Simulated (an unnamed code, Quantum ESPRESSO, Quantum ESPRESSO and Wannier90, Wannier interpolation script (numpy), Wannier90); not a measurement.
**Berry curvature and Hall response of Fe**

Wanted: a Wannier model of Fe with spin–orbit coupling, checked against the run, and its Hall response.

Calculated with Quantum ESPRESSO and Wannier90; PBEsol, plane waves, spinors with spin–orbit coupling; Wannier interpolation.

**What experiment says.** Anomalous Hall conductivity: 1032 S/cm (counted along the magnetisation); bulk iron, as quoted in X. Wang, D. Vanderbilt, J. R. Yates and I. Souza, arXiv:0708.0858 (2007), Table II.

The database entry behind the starting cell differs from later determinations by our own check (an axis about 0.7 % long against later determinations), so it need not match the best structure at ambient conditions.

## Step 1: Set-up

It takes space group Im-3m (No. 229, cubic). The conventional cell has a = 2.886 Å, b = 2.886 Å, c = 2.886 Å, α = 90.00°, β = 90.00°, γ = 90.00°. Nearest to Fe lie 8 Fe at 2.50 Å.

The cell is taken from the Crystallography Open Database. 

## Step 2: The state with spin–orbit coupling

Anomalous and spin Hall currents need spin–orbit coupling here, so the states are spinors from the start. The run fixes the density and the energy scale for the windows of the Wannier step. With the coupling on, the direction of the moments lowers the symmetry and decides which components may be finite.

Starting order: parallel moments, majority spin along (0.00, 0.00, 1.00).

Contents of scf.in:

```
&control
  calculation = 'scf', prefix = 'w', outdir = './tmp', pseudo_dir = './pseudo'
/
&system
  ibrav = 0, nat = 1, ntyp = 1
  ecutwfc = 77
  occupations = 'smearing', smearing = 'fd', degauss = 0.003675
  nbnd = 29
  noncolin = .true., lspinorb = .true.
  starting_magnetization(1) = 0.262, angle1(1) = 0.0000, angle2(1) = 0.0000
/
&electrons
  conv_thr = 1e-09, mixing_beta = 0.4, mixing_mode = 'plain', electron_maxstep = 100
/
CELL_PARAMETERS angstrom
 -1.44300000 1.44300000 1.44300000
 1.44300000 -1.44300000 1.44300000
 1.44300000 1.44300000 -1.44300000
ATOMIC_SPECIES
 Fe 1.0 Fe.upf
ATOMIC_POSITIONS crystal
 Fe 0.00000000 0.00000000 0.00000000
K_POINTS automatic
 10 10 10 0 0 0
```

The run is started by

```console
$ OMP_NUM_THREADS=1 mpirun -n 2 pw.x -nk 2 -in scf.in > scf.out
```

The program printed:

```text
[excerpt: banner, timings and solver notes left out]
Program PWSCF v.7.5 starts
     bravais-lattice index     =            0
     lattice parameter (alat)  =       4.7231  a.u.
     unit-cell volume          =      81.1065 (a.u.)^3
     number of atoms/cell      =            1
     number of atomic types    =            1
     number of electrons       =        16.00
     number of Kohn-Sham states=           29
     kinetic-energy cutoff     =      77.0000  Ry
     charge density cutoff     =     308.0000  Ry
     scf convergence threshold =      1.0E-09
     mixing beta               =       0.4000
     number of iterations used =            8  plain     mixing
     Exchange-correlation= PBESOL
                           (   1   4  10   8   0   0   0)
     Noncollinear calculation with spin-orbit
     celldm(1)=   4.723086  celldm(2)=   0.000000  celldm(3)=   0.000000
     celldm(4)=   0.000000  celldm(5)=   0.000000  celldm(6)=   0.000000
     crystal axes: (cart. coord. in units of alat)
               a(1) = (  -0.577350   0.577350   0.577350 )
               a(2) = (   0.577350  -0.577350   0.577350 )
               a(3) = (   0.577350   0.577350  -0.577350 )
     reciprocal axes: (cart. coord. in units 2 pi/alat)
               b(1) = ( -0.000000  0.866025  0.866025 )
               b(2) = (  0.866025 -0.000000  0.866025 )
               b(3) = (  0.866025  0.866025  0.000000 )
     PseudoPot. # 1 for Fe read from file:
     ./pseudo/Fe.upf
     Pseudo is Norm-conserving + core correction, Zval = 16.0
     Generated using ONCVPSP code by D. R. Hamann
     atomic species   valence    mass     pseudopotential
     Fe               16.00     1.00000     Fe( 1.00)
     16 Sym. Ops., with inversion, found
   Cartesian axes
     site n.     atom                  positions (alat units)
         1        Fe     tau(   1) = (   0.0000000   0.0000000   0.0000000  )
     number of k points=   102  Fermi-Dirac smearing, width (Ry)=  0.0037
     Number of k-points >= 100: set verbosity='high' to print them.
     Dense  grid:     7419 G-vectors     FFT dimensions: (  27,  27,  27)
     Estimated max dynamical RAM per process >      63.68 MB
     Estimated total dynamical RAM >     120.11 MB
     Generating pointlists ...
     new r_m :   0.4125 (alat units)  1.9483 (a.u.) for type    1
     Initial potential from superposition of free atoms
     starting charge      15.9996, renormalised to      16.0000
 ==============================================================================
[... cut ...]
     iteration # 11     ecut=    77.00 Ry     beta= 0.40
     total energy              =    -250.39474164 Ry
     estimated scf accuracy    <       0.00000003 Ry
     total magnetization       =     0.00     0.00     2.26 Bohr mag/cell
     absolute magnetization    =     2.41 Bohr mag/cell
     iteration # 12     ecut=    77.00 Ry     beta= 0.40
     total energy              =    -250.39474166 Ry
     estimated scf accuracy    <       0.00000001 Ry
     total magnetization       =     0.00     0.00     2.26 Bohr mag/cell
     absolute magnetization    =     2.41 Bohr mag/cell
     iteration # 13     ecut=    77.00 Ry     beta= 0.40
 ==============================================================================
     atom number    1 relative position :    0.0000   0.0000   0.0000
     charge :    14.430470  (integrated on a sphere of radius 0.413)
     magnetization :          0.000000    0.000000    2.327813
     magnetization/charge:    0.000000    0.000000    0.161312
     polar coord.: r, theta, phi [deg] :     2.327813    0.000000  360.000000
 ==============================================================================
     End of self-consistent calculation
     Number of k-points >= 100: set verbosity='high' to print the bands.
     the Fermi energy is    17.1100 ev
!    total energy              =    -250.39474167 Ry
     estimated scf accuracy    <          3.1E-10 Ry
     smearing contrib. (-TS)   =      -0.00067887 Ry
     internal energy E=F+TS    =    -250.39406280 Ry
     The total energy is F=E-TS. E is the sum of the following terms:
     one-electron contribution =    -107.25282493 Ry
     hartree contribution      =      62.86672155 Ry
     xc contribution           =     -35.18167803 Ry
     ewald contribution        =    -170.82628139 Ry
     total magnetization       =     0.00     0.00     2.26 Bohr mag/cell
     absolute magnetization    =     2.41 Bohr mag/cell
     convergence has been achieved in  13 iterations
     XML data file, charge density, pseudopotentials, collected wavefunctions
     Called by init_run:
     Called by electrons:
     Called by c_bands:
     Called by *egterg:
     Called by h_psi:
                                        0.00s GPU  (    2272 calls)
     General routines
     Parallel routines
=------------------------------------------------------------------------------=
   JOB DONE.
=------------------------------------------------------------------------------=
=------------------------------------------------------------------------------=
   JOB DONE.
=------------------------------------------------------------------------------=
```

Elapsed: 53 s, on 2 MPI ranks of Arm Neoverse V2, shared host; 1.8 min of CPU time.

Numbers from this step:

| Quantity | Value |
| --- | --- |
| Fermi energy | 17.11 eV |
| magnetization | 0, 0, 2.26 μB |
| absolute magnetization | 2.41 μB |

Spin moment in the sphere by atom:

| atom | x (μB) | y (μB) | z (μB) | size |
| --- | --- | --- | --- | --- |
| Fe1 | 0.00 | 0.00 | 2.33 | 2.33 |

The run ends ferromagnetic, in the typed pattern.

## Step 3: States along a path

A path that lies mostly off the mesh serves as the test of the interpolation.

Contents of bands.in:

```
&control
  calculation = 'bands', prefix = 'w', outdir = './tmp', pseudo_dir = './pseudo', verbosity = 'low'
/
&system
  ibrav = 0, nat = 1, ntyp = 1
  ecutwfc = 77
  occupations = 'smearing', smearing = 'fd', degauss = 0.003675
  nbnd = 29
  noncolin = .true., lspinorb = .true.
  starting_magnetization(1) = 0.262, angle1(1) = 0.0000, angle2(1) = 0.0000
/
&electrons
  conv_thr = 1e-09, mixing_beta = 0.4, mixing_mode = 'plain', electron_maxstep = 100, diago_full_acc = .true.
/
CELL_PARAMETERS angstrom
 -1.44300000 1.44300000 1.44300000
 1.44300000 -1.44300000 1.44300000
 1.44300000 1.44300000 -1.44300000
ATOMIC_SPECIES
 Fe 1.0 Fe.upf
ATOMIC_POSITIONS crystal
 Fe 0.00000000 0.00000000 0.00000000
K_POINTS crystal_b
6
 0.00000000 0.00000000 0.00000000 10
 0.50000000 -0.50000000 0.50000000 10
 -0.00000000 0.00000000 0.50000000 10
 0.00000000 0.00000000 0.00000000 10
 0.25000000 0.25000000 0.25000000 10
 0.50000000 -0.50000000 0.50000000 10
```

The run is started by

```console
$ OMP_NUM_THREADS=1 mpirun -n 2 pw.x -nk 2 -in bands.in > bands.out
```

The program printed:

```text
[excerpt: banner, timings and solver notes left out]
[banner, memory and clock lines left out]
     bravais-lattice index     =            0
     lattice parameter (alat)  =       4.7231  a.u.
     unit-cell volume          =      81.1065 (a.u.)^3
     number of atoms/cell      =            1
     number of atomic types    =            1
     number of electrons       =        16.00
     number of Kohn-Sham states=           29
     kinetic-energy cutoff     =      77.0000  Ry
     charge density cutoff     =     308.0000  Ry
     Exchange-correlation= PBESOL
[...]
19.5255  19.5627  26.1979  26.2830  26.4826  26.6397  26.6885  26.8548
    32.6367  32.6428  33.6796  33.6843  37.1022
          k = 0.0000 0.8660 0.0000 (   904 PWs)   bands (ev):
   -70.4238 -67.8777 -37.4979 -37.0537 -36.3219 -34.4884 -34.0428 -33.6905
    12.5498  12.5501  14.4761  14.4769  17.1020  17.1369  17.1713  19.5577
    19.5933  19.6284  26.4226  26.4827  26.6314  26.7723  26.8318  26.8773
    32.1678  32.1682  33.3131  33.3133  36.6316
     XML data file, pseudopotentials, collected wavefunctions
                                        0.00s GPU  (     995 calls)
                                        0.00s GPU  (     995 calls)
```

Wall time 14 s (2 MPI ranks).

## Step 4: Non-self-consistent run

This interface needs every point of a uniform mesh, without symmetry, and many empty states for the outer window.

Contents of nscf.in:

```
&control
  calculation = 'nscf', prefix = 'w', outdir = './tmp', pseudo_dir = './pseudo', verbosity = 'low'
/
&system
  ibrav = 0, nat = 1, ntyp = 1
  ecutwfc = 77
  occupations = 'smearing', smearing = 'fd', degauss = 0.003675
  nbnd = 46
  noncolin = .true., lspinorb = .true.
  starting_magnetization(1) = 0.262, angle1(1) = 0.0000, angle2(1) = 0.0000
  nosym = .true., noinv = .true.
/
&electrons
  conv_thr = 1e-09, mixing_beta = 0.4, mixing_mode = 'plain', electron_maxstep = 100, diago_full_acc = .true.
/
CELL_PARAMETERS angstrom
 -1.44300000 1.44300000 1.44300000
 1.44300000 -1.44300000 1.44300000
 1.44300000 1.44300000 -1.44300000
ATOMIC_SPECIES
 Fe 1.0 Fe.upf
ATOMIC_POSITIONS crystal
 Fe 0.00000000 0.00000000 0.00000000
K_POINTS crystal
343
 0.0000000000 0.0000000000 0.0000000000 0.00291545
 0.0000000000 0.0000000000 0.1428571429 0.00291545
 0.0000000000 0.0000000000 0.2857142857 0.00291545
 ... (the rest of the uniform mesh)
```

The run is started by

```console
$ OMP_NUM_THREADS=1 mpirun -n 2 pw.x -nk 2 -in nscf.in > nscf.out
```

The program printed:

```text
[excerpt: banner, timings and solver notes left out]
[banner, memory and clock lines left out]
     bravais-lattice index     =            0
     lattice parameter (alat)  =       4.7231  a.u.
     unit-cell volume          =      81.1065 (a.u.)^3
     number of atoms/cell      =            1
     number of atomic types    =            1
     number of electrons       =        16.00
     number of Kohn-Sham states=           46
     kinetic-energy cutoff     =      77.0000  Ry
     charge density cutoff     =     308.0000  Ry
[...]
./tmp/w.save/charge-density
     Starting wfcs are   20 randomized atomic wfcs +   26 random wfcs
     Band Structure Calculation
     c_bands:  1 eigenvalues not converged
     c_bands:  1 eigenvalues not converged
     End of band structure calculation
     Number of k-points >= 100: set verbosity='high' to print the bands.
     the Fermi energy is    17.1298 ev
     (compare with:    17.1100 eV, computed in scf)
     XML data file, pseudopotentials, collected wavefunctions
                                        0.00s GPU  (    5398 calls)
                                        0.00s GPU  (    5398 calls)
```

Elapsed: 2.5 min, on 2 MPI ranks; 5.1 min of CPU time.

## Step 5: Overlaps, projections and spin matrices

Overlaps between neighbouring points give spreads and the position operator; the spin matrices serve the spin current.

Contents of pw2wan.in:

```
&inputpp
  outdir = './tmp', prefix = 'w', seedname = 'w'
  write_mmn = .true., write_amn = .true., write_spn = .true., spn_formatted = .true.
/
```

The run is started by

```console
$ OMP_NUM_THREADS=1 mpirun -n 2 pw2wannier90.x -in pw2wan.in > pw2wannier90.out
```

The program printed:

```text
[excerpt: banner, timings and solver notes left out]
[banner, memory and clock lines left out]
     Reading nscf_save data
     ./tmp/w.save/
     IMPORTANT: XC functional enforced from input :
     Exchange-correlation= PBESOL
                           (   1   4  10   8   0   0   0)
     Any further DFT definition will be discarded
     Please, verify this is what you really want
     Reading collected, re-writing distributed wavefunctions
      Spin CASE ( non-collinear )
  Wannier mode is: standalone
  -----------------
  *** Reading nnkp
  -----------------
[...]
0.000000    0.000000    0.000000  0  1  1    1.000000
    0.000000    0.000000    0.000000  1  1  1    1.000000
[... cut ...]
  AMN calculated
  ---------------
  *** Compute  M
  ---------------
  Number of local k points =      343
     341     342     343
  MMN calculated
  ------------------
  *** Compute  Spin
  ------------------
  Number of local k points =      343
     341     342     343
  SPIN calculated
  *** Orbital terms are not computed
  *** SHC terms are not computed
  ----------------
  *** Write bands
  ----------------
  *** Plot info is not printed
  *** Parity info is not printed
  ------------
  *** Stop pp
  ------------
     Internal routines:
     Internal routines:
```

Wall time 47 s (2 MPI ranks).

## Step 6: Wannier90

The subspace is chosen for smoothness across the zone with the frozen states kept; with no localisation steps the functions are the projections of the trial orbitals on that subspace.

Contents of w.win:

```
num_wann = 18
num_bands = 38
exclude_bands = 1-8
dis_win_max = 67.1
dis_froz_max = 20.11
dis_num_iter = 100
dis_conv_tol = 1e-7
dis_mix_ratio = 0.8
num_iter = 0
conv_tol = 1e-6
conv_window = 4
num_print_cycles = 50
guiding_centres = true
spinors = true
spn_formatted = true
write_u_matrices = true
begin projections
f=0.000000,0.000000,0.000000:s;p;d
end projections
begin unit_cell_cart
ang
 -1.44300000 1.44300000 1.44300000
 1.44300000 -1.44300000 1.44300000
 1.44300000 1.44300000 -1.44300000
end unit_cell_cart
begin atoms_frac
Fe 0.00000000 0.00000000 0.00000000
end atoms_frac
mp_grid = 7 7 7
begin kpoints
 0.0000000000 0.0000000000 0.0000000000
 0.0000000000 0.0000000000 0.1428571429
 0.0000000000 0.0000000000 0.2857142857
 ... (the rest of the uniform mesh)
end kpoints
```

The run is started by

```console
$ OMP_NUM_THREADS=1 mpirun -n 2 wannier90.x w > wannier90.out
```

The program printed:

```text
[excerpt: banners, tables of k-points and intermediate centres left out]
                                    SYSTEM
                                    ------
                              Lattice Vectors (Ang)
                    a_1    -1.443000   1.443000   1.443000
                    a_2     1.443000  -1.443000   1.443000
                    a_3     1.443000   1.443000  -1.443000
                   Unit Cell Volume:      12.01874  (Ang^3)
                        Reciprocal-Space Vectors (Ang^-1)
                    b_1     0.000000   2.177126   2.177126
                    b_2     2.177126   0.000000   2.177126
                    b_3     2.177126   2.177126   0.000000
 *----------------------------------------------------------------------------*
 |   Site       Fractional Coordinate          Cartesian Coordinate (Ang)     |
 +----------------------------------------------------------------------------+
 | fe   1   0.00000   0.00000   0.00000   |    0.00000   0.00000   0.00000    |
 *----------------------------------------------------------------------------*
                                ------------
                                K-POINT GRID
                                ------------
             Grid size =  7 x  7 x  7      Total points =  343
 *---------------------------------- MAIN ------------------------------------*
 |  Number of Wannier Functions               :                18             |
 |  Number of Objective Wannier Functions     :                18             |
 |  Number of input Bloch states              :                38             |
 |  Output verbosity (1=low, 5=high)          :                 1             |
[... cut ...]
 |  Iter     Omega_I(i-1)      Omega_I(i)      Delta (frac.)    Time   |<-- DIS
 +---------------------------------------------------------------------+<-- DIS
[... further iterations ...]
             <<<      Delta < 1.000E-07  over  3 iterations     >>>
             <<< Disentanglement convergence criteria satisfied >>>
        Final Omega_I    10.07486168 (Ang^2)
 +----------------------------------------------------------------------------+
 Writing checkpoint file w.chk... done
 *------------------------------- WANNIERISE ---------------------------------*
[... further iterations ...]
 | Iter  Delta Spread     RMS Gradient      Spread (Ang^2)  |<-- CONV
 +--------------------------------------------------------------------+<-- CONV
 Initial State
      0     0.184E+02     0.0000000000       18.3508237556  <-- CONV
 Final State
  WF centre and spread    1  (  0.000000, -0.000000, -0.000000 )     1.62016316
  WF centre and spread    2  (  0.000000, -0.000000,  0.000000 )     1.66351441
  WF centre and spread    3  (  0.000000, -0.000000, -0.000000 )     1.58647424
  WF centre and spread    4  ( -0.000000,  0.000000, -0.000000 )     1.62238226
  WF centre and spread    5  ( -0.000000, -0.000000,  0.000000 )     1.58618779
  WF centre and spread    6  (  0.000000, -0.000000,  0.000000 )     1.62238283
  WF centre and spread    7  (  0.000000,  0.000000, -0.000000 )     1.58618779
  WF centre and spread    8  (  0.000000, -0.000000,  0.000000 )     1.62238283
  WF centre and spread    9  ( -0.000000,  0.000000, -0.000000 )     0.51985239
  WF centre and spread   10  (  0.000000, -0.000000, -0.000000 )     0.58018018
  WF centre and spread   11  (  0.000000,  0.000000,  0.000000 )     0.52543511
  WF centre and spread   12  ( -0.000000,  0.000000,  0.000000 )     0.55492189
  WF centre and spread   13  (  0.000000, -0.000000,  0.000000 )     0.52543511
  WF centre and spread   14  ( -0.000000,  0.000000,  0.000000 )     0.55492189
  WF centre and spread   15  ( -0.000000,  0.000000,  0.000000 )     0.51985702
  WF centre and spread   16  (  0.000000, -0.000000,  0.000000 )     0.58018530
  WF centre and spread   17  (  0.000000, -0.000000,  0.000000 )     0.52543908
  WF centre and spread   18  ( -0.000000,  0.000000, -0.000000 )     0.55492047
  Sum of centres and spreads ( -0.000000,  0.000000, -0.000000 )    18.35082376
         Spreads (Ang^2)       Omega I      =    10.074861677
        ================       Omega D      =     0.000062383
                               Omega OD     =     8.275899695
    Final Spread (Ang^2)       Omega Total  =    18.350823756
 Writing checkpoint file w.chk... done
 *---------------------------------------------------------------------------*
 |                               PLOTTING                                    |
 *---------------------------------------------------------------------------*
 All done: wannier90 exiting
```

Numbers from this step:

* gauge-invariant spread: 10.07 Å²
* diagonal spread: 6.24e-5 Å²
* off-diagonal spread: 8.276 Å²
* total spread: 18.35 Å²

(Part 1 of 4 ends here.)

[Logs and program files are shortened in this print: banners, set-up blocks, solver, clock and traceback lines can be left out without a mark of their own.]

[Logs are printed without paths, hosts, clocks, repeated set-up lines and the standing remarks that a program may print on its own settings, such as how far it seeks lower states.]

[Hosts, paths, dates, database ids (printed as entryN), source tags and the programs' standing remarks are cut or masked in the printed files.]

[Where a cell is said to come from a database of computed structures, the database is the Materials Project.]

[Lattice constants of own cells that a recipe calls measured were typed without a cited source.]
